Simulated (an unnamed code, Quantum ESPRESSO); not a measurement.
# ScS (Fm-3m): electron–phonon coupling with Quantum ESPRESSO, part 2 of 5

Each step names its level of theory.

So far. Step 2 (Relaxation): The largest force is now zero by symmetry and the largest stress component 0.0019 GPa. Step 3 (Ground state with pw.x): With these potentials, mesh and smearing the cell is at 0.02 GPa. The relaxed cell has a = 5.146 Å (conventional setting).

### 4. Phonons and couplings with ph.x: Fermi–Dirac smearing of 0.1 eV

Level of this step: DFT PBEsol, scalar-relativistic, plane waves, GBRV ultrasoft pseudopotentials (Quantum ESPRESSO).

ph.x gives each mode's frequency and linewidth; λ of a mode follows from Gaussian double-delta sums over the k mesh, here at four widths.

Input file ph.in:

```
phonons and couplings
&INPUTPH
  prefix          = 'x'
  outdir          = './tmp'
  tr2_ph          = 1.0d-15
  fildyn          = 'x.dyn'
  fildvscf        = 'dvscf'
  ldisp           = .true.
  nq1             = 2
  nq2             = 2
  nq3             = 2
  electron_phonon = 'simple'
  el_ph_ngauss    = 0
  el_ph_sigma     = 0.00734986
  el_ph_nsigma    = 4
  alpha_mix(1)    = 0.5
  amass(1)        = 44.9559
  amass(2)        = 32.06
/
```

Launch:

```sh
$ OMP_NUM_THREADS=1 mpirun -n 4 ph.x -nk 4 -in ph.in > ph.x.log
```

Output:

```text
[banner, memory and clock lines left out]
Program PHONON v.7.5

     ./tmp/x.save/

     IMPORTANT: XC functional enforced from input :
     Exchange-correlation= PBESOL
                           (   1   4  10   8   0   0   0)
     Any further DFT definition will be discarded
     Please, verify this is what you really want

     G-vector sticks info

     Check: negative core charge=   -0.000001
     Reading collected, re-writing distributed wavefunctions in ./tmp/

     Dynamical matrices for ( 2, 2, 2)  uniform grid of q-points
     (   3 q-points):
       N         xq(1)         xq(2)         xq(3)
       1   0.000000000   0.000000000   0.000000000
       2  -0.353553391  -0.353553391   0.353553391
       3  -0.707106781   0.000000000   0.000000000

     Number and degeneracy of irreps per q-point
       N         xq(1)         xq(2)         xq(3)   N irreps
       1   0.000000000   0.000000000   0.000000000       2
        3   3
       2  -0.353553391  -0.353553391   0.353553391       4
        1   2   1   2
       3  -0.707106781   0.000000000   0.000000000       4
        1   1   2   2

     Saving dvscf to file. Distribute only q points, not irreducible representations.

     Calculation of q =    0.0000000   0.0000000   0.0000000

     phonons and couplings

     bravais-lattice index     =            0
     lattice parameter (alat)  =       6.8768  a.u.
     unit-cell volume          =     229.9525 (a.u.)^3
     number of atoms/cell      =            2
     number of atomic types    =            2
     kinetic-energy cut-off    =      45.0000  Ry
     charge density cut-off    =     360.0000  Ry
     convergence threshold     =      1.0E-15
     beta                      =       0.5000
     number of iterations used =            4
     Exchange-correlation= PBESOL
                           (   1   4  10   8   0   0   0)

     celldm(1)=    6.87677  celldm(2)=    0.00000  celldm(3)=    0.00000
     celldm(4)=    0.00000  celldm(5)=    0.00000  celldm(6)=    0.00000

     crystal axes: (cart. coord. in units of alat)
               a(1) = (  0.0000  0.7071  0.7071 )
               a(2) = (  0.7071  0.0000  0.7071 )
               a(3) = (  0.7071  0.7071  0.0000 )

     reciprocal axes: (cart. coord. in units 2 pi/alat)
               b(1) = ( -0.7071  0.7071  0.7071 )
               b(2) = (  0.7071 -0.7071  0.7071 )
               b(3) = (  0.7071  0.7071 -0.7071 )

     Atoms inside the unit cell:

     Cartesian axes

     site n.  atom      mass           positions (alat units)
        1  Sc     44.9559   tau(    1) = (    0.70711    0.70711    0.70711  )
        2  S      32.0600   tau(    2) = (    0.00000    0.00000    0.00000  )

     Computing dynamical matrix for
                    q = (   0.0000000   0.0000000   0.0000000 )

     49 Sym.Ops. (with q -> -q+G )

     G cutoff =  431.2326  (  26469 G-vectors)     FFT grid: ( 45, 45, 45)
     G cutoff =  215.6163  (   9377 G-vectors)  smooth grid: ( 30, 30, 30)

     number of k points=    47  Fermi-Dirac smearing, width (Ry)=  0.0073

     PseudoPot. # 1 for Sc read from file:
     ./pseudo/Sc.upf
     Pseudo is Ultrasoft + core correction, Zval = 11.0
     Using radial grid of  849 points,  6 beta functions with:
                l(1) =   0
                l(2) =   0
                l(3) =   1
                l(4) =   1
                l(5) =   2
                l(6) =   2
     Q(r) pseudized with  6 coefficients,  rinner =    1.200   1.200   1.200
                                                       1.200   1.200

     PseudoPot. # 2 for S  read from file:
     ./pseudo/S.upf
     Pseudo is Ultrasoft + core correction, Zval =  6.0
     Using radial grid of  907 points,  6 beta functions with:
                l(1) =   0
                l(2) =   0
                l(3) =   1
                l(4) =   1
                l(5) =   2
                l(6) =   2
     Q(r) pseudized with  8 coefficients,  rinner =    1.300   1.300   1.300
                                                       1.300   1.300

     Mode symmetry, O_h (m-3m)  point group:

     Atomic displacements:
     There are    2 irreducible representations

     Representation     1      3 modes -  To be done

     Representation     2      3 modes -  To be done

     Alpha used in Ewald sum =   2.8000

     Representation #   1 modes #   1   2   3

     Self-consistent Calculation

     Pert. #  1: Fermi energy shift (Ry) =     8.2718E-25     2.1943E-37
     Pert. #  2: Fermi energy shift (Ry) =     4.1359E-25     5.0154E-37
     Pert. #  3: Fermi energy shift (Ry) =     1.3786E-24    -5.0154E-37

      thresh= 1.000E-02 alpha_mix =  0.500 |ddv_scf|^2 =  1.262E-07

     Pert. #  1: Fermi energy shift (Ry) =     3.4466E-26    -7.0407E-40
     Pert. #  2: Fermi energy shift (Ry) =    -1.2063E-25     6.1224E-41
     Pert. #  3: Fermi energy shift (Ry) =     3.4466E-26     0.0000E+00

      thresh= 3.552E-05 alpha_mix =  0.500 |ddv_scf|^2 =  3.060E-09

     Pert. #  1: Fermi energy shift (Ry) =     4.5236E-26     2.2959E-41
     Pert. #  2: Fermi energy shift (Ry) =    -2.1541E-27    -4.2091E-41
     Pert. #  3: Fermi energy shift (Ry) =     3.0158E-26     1.5306E-41

      thresh= 5.532E-06 alpha_mix =  0.500 |ddv_scf|^2 =  5.745E-10

     Pert. #  1: Fermi energy shift (Ry) =     1.2925E-26    -1.9898E-40
     Pert. #  2: Fermi energy shift (Ry) =    -2.5849E-26    -2.2959E-41
     Pert. #  3: Fermi energy shift (Ry) =    -3.8774E-26    -6.1224E-41

      thresh= 2.397E-06 alpha_mix =  0.500 |ddv_scf|^2 =  4.154E-12

     Pert. #  1: Fermi energy shift (Ry) =    -1.2925E-26    -1.1479E-41
     Pert. #  2: Fermi energy shift (Ry) =     8.6165E-27     7.6530E-42
     Pert. #  3: Fermi energy shift (Ry) =     1.2925E-26    -1.9132E-41

      thresh= 2.038E-07 alpha_mix =  0.500 |ddv_scf|^2 =  1.169E-13

     Pert. #  1: Fermi energy shift (Ry) =     1.2925E-26    -7.6530E-42
[...]
thresh= 3.418E-08 alpha_mix =  0.500 |ddv_scf|^2 =  6.036E-16

     End of self-consistent calculation

     Convergence has been achieved

     Representation #   2 modes #   4   5   6

     Self-consistent Calculation

[...]
thresh= 1.000E-02 alpha_mix =  0.500 |ddv_scf|^2 =  1.375E-06

[...]
thresh= 1.172E-04 alpha_mix =  0.500 |ddv_scf|^2 =  8.745E-09

[...]
thresh= 9.351E-06 alpha_mix =  0.500 |ddv_scf|^2 =  6.203E-10

[...]
thresh= 2.491E-06 alpha_mix =  0.500 |ddv_scf|^2 =  4.370E-11

[...]
Pert. #  2: Fermi energy shift (Ry) =    -1.0340E-25     1.8116E-41
[...]
./pseudo/S.upf
     Pseudo is Ultrasoft + core correction, Zval =  6.0
     Using radial grid of  907 points,  6 beta functions with:
[...]
Q(r) pseudized with  8 coefficients,  rinner =    1.300   1.300   1.300
                                                       1.300   1.300

     atomic species   valence    mass     pseudopotential
     Sc               11.00    44.95590     Sc( 1.00)
     S                 6.00    32.06000     S ( 1.00)

     48 Sym. Ops., with inversion, found

   Cartesian axes

     site n.     atom                  positions (alat units)
         1        Sc     tau(   1) = (   0.7071068   0.7071068   0.7071068  )
         2        S      tau(   2) = (   0.0000000   0.0000000   0.0000000  )

     number of k points=   204  Fermi-Dirac smearing, width (Ry)=  0.0073

     Number of k-points >= 100: set verbosity='high' to print them.

     Dense  grid:    26469 G-vectors     FFT dimensions: (  45,  45,  45)

     Smooth grid:     9377 G-vectors     FFT dimensions: (  30,  30,  30)

     Check: negative core charge=   -0.000001

     The potential is recalculated from file :
     ./tmp/_ph0/x.q_3/x.save/charge-density

     Starting wfcs are   17 atomic +    1 random wfcs

     Band Structure Calculation
     Davidson diagonalization with overlap

     ethr =  5.88E-11,  avg # of iterations = 18.3

     End of band structure calculation

     Number of k-points >= 100: set verbosity='high' to print the bands.

     the Fermi energy is    12.5364 ev

     Writing config to output data dir ./tmp/_ph0/x.q_3/x.save/ :
     XML data file

     phonons and couplings

     bravais-lattice index     =            0
     lattice parameter (alat)  =       6.8768  a.u.
     unit-cell volume          =     229.9525 (a.u.)^3
     number of atoms/cell      =            2
     number of atomic types    =            2
     kinetic-energy cut-off    =      45.0000  Ry
     charge density cut-off    =     360.0000  Ry
     convergence threshold     =      1.0E-15
     beta                      =       0.5000
     number of iterations used =            4
     Exchange-correlation= PBESOL
                           (   1   4  10   8   0   0   0)

     celldm(1)=    6.87677  celldm(2)=    0.00000  celldm(3)=    0.00000
     celldm(4)=    0.00000  celldm(5)=    0.00000  celldm(6)=    0.00000

     crystal axes: (cart. coord. in units of alat)
               a(1) = (  0.0000  0.7071  0.7071 )
               a(2) = (  0.7071  0.0000  0.7071 )
               a(3) = (  0.7071  0.7071  0.0000 )

     reciprocal axes: (cart. coord. in units 2 pi/alat)
               b(1) = ( -0.7071  0.7071  0.7071 )
               b(2) = (  0.7071 -0.7071  0.7071 )
               b(3) = (  0.7071  0.7071 -0.7071 )

     Atoms inside the unit cell:

     Cartesian axes

     site n.  atom      mass           positions (alat units)
        1  Sc     44.9559   tau(    1) = (    0.70711    0.70711    0.70711  )
        2  S      32.0600   tau(    2) = (    0.00000    0.00000    0.00000  )

     Computing dynamical matrix for
                    q = (  -0.7071068   0.0000000   0.0000000 )

     17 Sym.Ops. (with q -> -q+G )

     G cutoff =  431.2326  (  26469 G-vectors)     FFT grid: ( 45, 45, 45)
     G cutoff =  215.6163  (   9377 G-vectors)  smooth grid: ( 30, 30, 30)

     number of k points=   204  Fermi-Dirac smearing, width (Ry)=  0.0073

     PseudoPot. # 1 for Sc read from file:
     ./pseudo/Sc.upf
     Pseudo is Ultrasoft + core correction, Zval = 11.0
     Using radial grid of  849 points,  6 beta functions with:
[...]
l(5) =   2
                l(6) =   2
     Q(r) pseudized with  6 coefficients,  rinner =    1.200   1.200   1.200
                                                       1.200   1.200

     PseudoPot. # 2 for S  read from file:
     ./pseudo/S.upf
     Pseudo is Ultrasoft + core correction, Zval =  6.0
     Using radial grid of  907 points,  6 beta functions with:
                l(1) =   0
                l(2) =   0
                l(3) =   1
                l(4) =   1
                l(5) =   2
                l(6) =   2
     Q(r) pseudized with  8 coefficients,  rinner =    1.300   1.300   1.300
                                                       1.300   1.300

     Mode symmetry, D_4h(4/mmm) point group:

     Atomic displacements:
     There are    4 irreducible representations

     Representation     1      1 modes -  To be done

     Representation     2      1 modes -  To be done

     Representation     3      2 modes -  To be done

     Representation     4      2 modes -  To be done

     Alpha used in Ewald sum =   2.8000

     Representation #   1 mode #   1

     Self-consistent Calculation

[...]
End of self-consistent calculation

     Convergence has been achieved

     Representation #   2 mode #   2

     Self-consistent Calculation

[...]
End of self-consistent calculation

     Convergence has been achieved

     Representation #   3 modes #   3   4

     Self-consistent Calculation

[...]
End of self-consistent calculation

     Convergence has been achieved

     Representation #   4 modes #   5   6

     Self-consistent Calculation

      thresh= 1.000E-02 alpha_mix =  0.500 |ddv_scf|^2 =  5.650E-06

      thresh= 2.377E-04 alpha_mix =  0.500 |ddv_scf|^2 =  1.160E-07

      thresh= 3.406E-05 alpha_mix =  0.500 |ddv_scf|^2 =  2.681E-09

      thresh= 5.178E-06 alpha_mix =  0.500 |ddv_scf|^2 =  1.492E-10

      thresh= 1.221E-06 alpha_mix =  0.500 |ddv_scf|^2 =  1.717E-12

      thresh= 1.310E-07 alpha_mix =  0.500 |ddv_scf|^2 =  1.379E-14

      thresh= 1.174E-08 alpha_mix =  0.500 |ddv_scf|^2 =  1.964E-15

      thresh= 4.432E-09 alpha_mix =  0.500 |ddv_scf|^2 =  7.468E-18

     End of self-consistent calculation

     Convergence has been achieved

     Number of q in the star =    3
     List of q in the star:
          1  -0.707106781   0.000000000   0.000000000
          2   0.000000000   0.000000000  -0.707106781
          3   0.000000000  -0.707106781   0.000000000

     Diagonalizing the dynamical matrix

     q = (   -0.707106781   0.000000000   0.000000000 )

 **************************************************************************
     freq (    1) =       3.441799 [THz] =     114.806062 [cm-1]
     freq (    2) =       3.441799 [THz] =     114.806062 [cm-1]
     freq (    3) =       3.752366 [THz] =     125.165464 [cm-1]
     freq (    4) =       9.723774 [THz] =     324.350175 [cm-1]
     freq (    5) =       9.723774 [THz] =     324.350175 [cm-1]
     freq (    6) =      10.102322 [THz] =     336.977192 [cm-1]
 **************************************************************************

     Mode symmetry, D_4h(4/mmm) point group:

     freq (   1-   2) =        114.8  [cm-1]   --> E_u  X_5' M_5'
     freq (   3-   3) =        125.2  [cm-1]   --> A_2u X_4' M_4'
     freq (   4-   5) =        324.4  [cm-1]   --> E_u  X_5' M_5'
     freq (   6-   6) =        337.0  [cm-1]   --> A_2u X_4' M_4'

     Gaussian Broadening:   0.007 Ry, ngauss=   0
     DOS =  5.763129 states/spin/Ry/Unit Cell at Ef= 12.554826 eV
     double delta at Ef = 60.407656
[...]
Gaussian Broadening:   0.015 Ry, ngauss=   0
     DOS =  7.019015 states/spin/Ry/Unit Cell at Ef= 12.546507 eV
     double delta at Ef = 83.354794
[...]
Gaussian Broadening:   0.022 Ry, ngauss=   0
     DOS =  7.083274 states/spin/Ry/Unit Cell at Ef= 12.526623 eV
     double delta at Ef = 83.393349
[...]
lambda(    5)=  0.0163   gamma=   10.41 GHz
     lambda(    6)=  0.0132   gamma=    9.12 GHz

     Gaussian Broadening:   0.029 Ry, ngauss=   0
     DOS =  6.986902 states/spin/Ry/Unit Cell at Ef= 12.504082 eV
     double delta at Ef = 83.325005
     lambda(    1)=  0.0358   gamma=    2.83 GHz
     lambda(    2)=  0.0358   gamma=    2.83 GHz
     lambda(    3)=  0.0726   gamma=    6.82 GHz
     lambda(    4)=  0.0220   gamma=   13.88 GHz
     lambda(    5)=  0.0220   gamma=   13.88 GHz
     lambda(    6)=  0.0145   gamma=    9.85 GHz
```

Hardware: 4 MPI ranks of Arm Neoverse N1, shared host.

Numbers from this step:

| Property | Result |
| --- | --- |
| highest frequency, solved or plainly interpolated | 337.0 cm⁻¹ |
| omega log against width | 13.8, 13.05, 13.09, 13.2 meV, at widths 0.1 to 0.4 eV |

As ph.x prints them, no sum rule imposed; at the zone centre the sum is no linewidth. Double-delta sums:

```tsv
q1	q2	q3	star	mode	omega (meV)	lambda_q, sigma 0.1 eV	lambda_q, sigma 0.2 eV	lambda_q, sigma 0.3 eV	lambda_q, sigma 0.4 eV	half width at sigma 0.2 (meV)
0	0	0	1	1	0.5097	0	0	0	0	4.14e-5
0	0	0	1	2	0.5097	0	0	0	0	4.14e-5
0	0	0	1	3	0.5097	0	0	0	0	4.14e-5
0	0	0	1	4	39.93	0.0534	0.0541	0.0432	0.038	0.1397
0	0	0	1	5	39.93	0.0534	0.0541	0.0432	0.038	0.1397
0	0	0	1	6	39.93	0.0534	0.0541	0.0432	0.038	0.1397
0	0	-0.5	4	1	11.78	0.413	2.482	2.48	2.208	0.5582
0	0	-0.5	4	2	23.3	0.0157	0.0962	0.1028	0.0944	0.0847
0	0	-0.5	4	3	23.3	0.0157	0.0962	0.1028	0.0944	0.0847
0	0	-0.5	4	4	35.05	0.0149	0.0328	0.0288	0.0254	0.06534
0	0	-0.5	4	5	35.05	0.0149	0.0328	0.0288	0.0254	0.06534
0	0	-0.5	4	6	39.66	0.0045	0.0273	0.0323	0.0303	0.06944
0	-0.5	-0.5	3	1	14.23	0.0038	0.0195	0.0296	0.0358	0.00641
0	-0.5	-0.5	3	2	14.23	0.0038	0.0195	0.0296	0.0358	0.00641
0	-0.5	-0.5	3	3	15.52	0.0141	0.0545	0.0627	0.0726	0.02126
0	-0.5	-0.5	3	4	40.21	0.0075	0.0153	0.0163	0.022	0.04007
0	-0.5	-0.5	3	5	40.21	0.0075	0.0153	0.0163	0.022	0.04007
0	-0.5	-0.5	3	6	41.78	0.0036	0.0128	0.0132	0.0145	0.03615
```

Mean over the q mesh without its centre; few wavevectors enter, so none of the widths can be taken as converged. Coupling constant λ, lambda against Gaussian width:

```tsv
Gaussian width (eV)	coupling constant λ, lambda
0.100	0.291
0.200	1.64
0.300	1.66
0.400	1.50
```

λ runs from 0.291 at 0.1 eV to 1.50 at 0.4 eV.

(Part 2 of 5 ends here.)

[Logs are printed without paths, hosts, clocks, repeated set-up lines and the standing remarks that a program may print on its own settings, such as how far it seeks lower states.]

[Hosts, paths, dates, database ids (printed as entryN), source tags and the programs' standing remarks are cut or masked in the printed files.]
